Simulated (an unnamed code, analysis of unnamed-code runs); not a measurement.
# Reproducing a measured charge-transition level: interstitial Mn in Si, part 2 of 2

Subject: interstitial Mn in Si. Wanted: its charge-transition level, in one set-up (PBEsol, 64-site cell, PBEsol lattice, 420 eV, k: the single point 1/4 1/4 1/4 then 2x2x2 shifted 0.5 0.5 0.5). The model is a cell of 64 host atoms with 1 Mn put in. The level is the Fermi energy at which two charge states have equal formation energy, after a correction for the images of the charge. A local or semilocal functional is the cheapest first rung.

unnamed code; PBEsol, 64-site cell, PBEsol lattice, 420 eV, k: the single point 1/4 1/4 1/4 then 2x2x2 shifted 0.5 0.5 0.5.

So far: Starting point; Relaxation, charge +1.

## Step 3: Single point, charge +1

The relaxed structure is kept, and the final numbers are taken at the final level and k-points.

This step: plane-wave PAW DFT, PBEsol; single point of a defect supercell.

point0/input.yaml reads:

```yaml
crystal:
  lattice:
    - [10.86609542, 0.0, 0.0]
    - [0.0, 10.86609542, 0.0]
    - [0.0, 0.0, 10.86609542]
  atoms:
    - { symbol: Si, position: [0.000210909, 0.000149777, 0.249469398] }
    - { symbol: Si, position: [0.00066497, 0.249467169, 0.000718106] }
[... 20 atom lines left out ...]
    - { symbol: Si, position: [0.377048817, 0.624704279, 0.124747928] }
[... 14 atom lines left out ...]
    - { symbol: Si, position: [0.624847516, 0.376916149, 0.124765165] }
[... 10 atom lines left out ...]
    - { symbol: Si, position: [0.496770671, 0.496603201, 0.257210673] }
    - { symbol: Si, position: [0.496513891, 0.75728611, -0.003411516] }
    - { symbol: Si, position: [0.757370538, 0.496373012, -0.003368036] }
    - { symbol: Si, position: [0.751012121, 0.751069026, 0.251104004] }
    - { symbol: Si, position: [0.624643806, 0.624524889, 0.378250895] }
    - { symbol: Si, position: [0.624576136, 0.878246591, 0.124529486] }
    - { symbol: Si, position: [0.878192776, 0.624479094, 0.12457277] }
[... 4 atom lines left out ...]
    - { symbol: Si, position: [0.75005083, 0.749921323, 0.751829496] }
    - { symbol: Si, position: [0.624807385, 0.624657953, 0.877128541] }
[... 3 atom lines left out ...]
    - { symbol: Mn, position: [0.624222237, 0.624273454, 0.1237484], spin: 4.0 }
  host:
    repeats: [2, 2, 2]
    atoms:
      - { symbol: Si, position: [0.0, 0.0, 0.5] }
      - { symbol: Si, position: [0.0, 0.5, 0.0] }
      # ... 6 more atoms of the perfect host
total_charge: 1
basis:
  ecutwfc: 420
  xc_grid: 2
hamiltonian:
  xc: pbesol
kpoints:
  mp_grid: { grid: [2, 2, 2], shift: [0.5, 0.5, 0.5] }
magnetization:
  spin_polarized: true
  initial_magnetization: 4
  spin_locking: { lock_magnetization: hard }
scf:
  occupations: { method: fermi_dirac, width: 0.01 }
  max_iter: 120
output:
  forces: true
  charged_corrections:
    epsilon: 13.29
    static_epsilon: 13.29
    defect_position: [0.625, 0.625, 0.125]
  eigenvalues: true
checkpoint:
  read: "../relax0.run"
  write: "../point0.run"
  compress: false
  write_wavefunctions: true
  write_every: 100000
```

Launch:

```console
$ dft run input.yaml --threads 2 --pin off --max-ram 4710MiB --backend cpu --events-out ev --progress --plain --runs-dir out
```

Numbers of over 12 decimals in the logs are rounded to 6 here.

The program printed:

```text
[...]
Crystal: 65 atoms, lattice volume = 1282.982 Å³
Basis set: ecut = 420 eV, 25173 PW (Γ), exchange–correlation on 150×150×150 points (8 copies of the dense FFT grid, shifted against one another)
Bands: 202, of which v1, the nominal top of the filled ones, is band 135 counted from 1 (134 counted from 0)
Symmetry: 1 space group operations
[...]
k-points: 4 of 8 (time reversal used)
[...]
Stability of the state it starts from, as read at its close in the collinear treatment: not read negative (Ritz values of 1 − χ₀K, real part plus size of imaginary part, from 1.0 to 1.3, by its mixing steps under no symmetry); [...]
Starting moments: Σ|m| = 4 μB on 1 of 65 sites; this step starts from the density that it was given
[...]
iter 1 solved again at ethr=2.90e-5 eV; its pass at ethr=3.10e-3 eV (dr2=7.83e-2 eV) is discarded
[...]
[... 20 atoms left out ...]
  atom  23  Si    -0.07470170     0.00844835     0.00850188
  [... 14 atoms left out ...]
  atom  38  Si     0.00644390    -0.07451880     0.00755600
  [... 10 atoms left out ...]
  atom  49  Si     0.02629804     0.02880038    -0.08849104
  atom  50  Si     0.03186984    -0.08395996     0.02678076
  atom  51  Si    -0.08615332     0.03315148     0.02574654
  atom  52  Si     0.18210521     0.17505621     0.17278785
  [... 1 atom left out ...]
  atom  54  Si    -0.02360989    -0.05596834    -0.02159847
  atom  55  Si    -0.05373079    -0.01930998    -0.01861577
  [... 5 atoms left out ...]
  atom  61  Si     0.00689485     0.00932629    -0.07833804
  [... 3 atoms left out ...]
  atom  65  Mn    -0.10076431    -0.10876985    -0.08474840
  max |Σ_I F_I| component: 6.09e-6 eV/Å
--- Charged-cell corrections in eV (Makov–Payne, q = +1.000 e, ε = 13.290) ---
[...]
E_corr1          = +0.141458  (monopole, q²α_M/2εL)
[...]
--- Band table (eV; the first three rows and the last of 8) ---
[...]
[... further k-points left out ...]
[key lines of the parts left out:]
SCF converged after 10 iterations
Magnetization: 4.0000 μB (137.0000 up, 133.0000 down)
Free energy (F): -43649.364598 eV
Fermi energy:    6.562592 (↑ 6.619633, ↓ 6.562592) eV
```

Run time: 5.3 min. Hardware: 2 threads of Arm Neoverse V1, shared host; peak memory 3.5 GiB.

This step gave:

- free energy: -43649.3646 eV
- smearing term TS: 5.91e-4 eV
- total moment: 4.000 μB
- integral of the absolute spin density: 4.407 μB
- spin contamination: 0.1942

The other runs of this kind differ in structure, charge or spin alone:

```tsv
run	outcome	energy less the first (eV)	moment (μB)	time
single point, charge +1	converged	0.0000	4.00	5.3 min
single point, charge 0	converged	6.6494	3.00	5.3 min
```

## Step 4: Charge-transition levels

A charged cell feels its images and has its own zero of potential; this step corrects both and places the level between the host's band edges.

This step: place-levels on PBEsol runs: charge-transition levels with image-charge correction and potential alignment at the atomic sites.

levels.yaml reads:

```yaml
host:
  run: host.point.run
  levels_from: { run: edges.run }
states: [point0.run, point1.run]
geometry_from:
  point0.run: relax0.run
  point1.run: relax1.run
  host.point.run: host.relax.run
```

Launch:

```console
$ dft place-levels levels.yaml -- --threads 2 --pin off --max-ram 4710MiB
```

The program printed:

```text
(+1/0) 0.149 eV above the valence edge, 0.299 eV under the conduction edge
  edges by pbesol of host.levels_from (edges.run), its mesh sampled to repeats of 26.89 Å (the valence edge +0.298 eV and the conduction edge -0.318 eV from those of the host's own run), gap 0.448 eV; the host is sampled to repeats of 30.73 Å
  the defect's cells are sampled to repeats of 30.73 Å, like sampling
  charge +1: -43649.0490 eV with its correction of +0.316 eV, at epsilon 13.29, aligned at sites: +0.1741 eV, mean over 34 atomic sites at or beyond 5.43 Å from the defect at [0.6250, 0.6250, 0.1250], with +0.000000 for the charge's moments and without [...]
  charge 0: +0.000 eV for its dipole among its images, +0.000 omitted
  states[1] (point1.run): levels filled in part (TS 0.002 eV): its energy is of no whole electron's
  of states[0] (point0.run): how wide its charge is, is not read beside other atoms or cores, and a band state would take no correction. [...]
```

Run time: 0.17 s. Hardware: 2 threads.

Read from the output:

- gap: 0.4482 eV

## Step 5: Outcome

```yaml
static_dielectric_constant_used: 13.3
band_gap_of_the_host: 0.45 eV
plus_1_over_0_level_below_the_conduction_band_bottom: 0.30 eV
time_of_the_whole_chain: 24 min on 2 threads
```

What this shows: (+1/0) level below the conduction-band bottom: computed 0.30 eV, measured 0.42 eV; 0.12 eV shallower than the measurement. The level is counted in a gap of 0.45 eV, and the correction is screened by a dielectric constant of 13.3 from a linear-response run on the host (PBEsol). Levels hang on the band edges, which semilocal functionals place too close together.

[Logs are printed without paths, hosts, clocks, repeated set-up lines and the standing remarks that a program may print on its own settings, such as how far it seeks lower states.]

[Hosts, paths, dates, database ids (printed as entryN), source tags and the programs' standing remarks are cut or masked in the printed files.]

[For some hosts the program warned that the k-mesh of the response run may be too coarse for force constants and the static dielectric constant; such warnings are not shown here.]
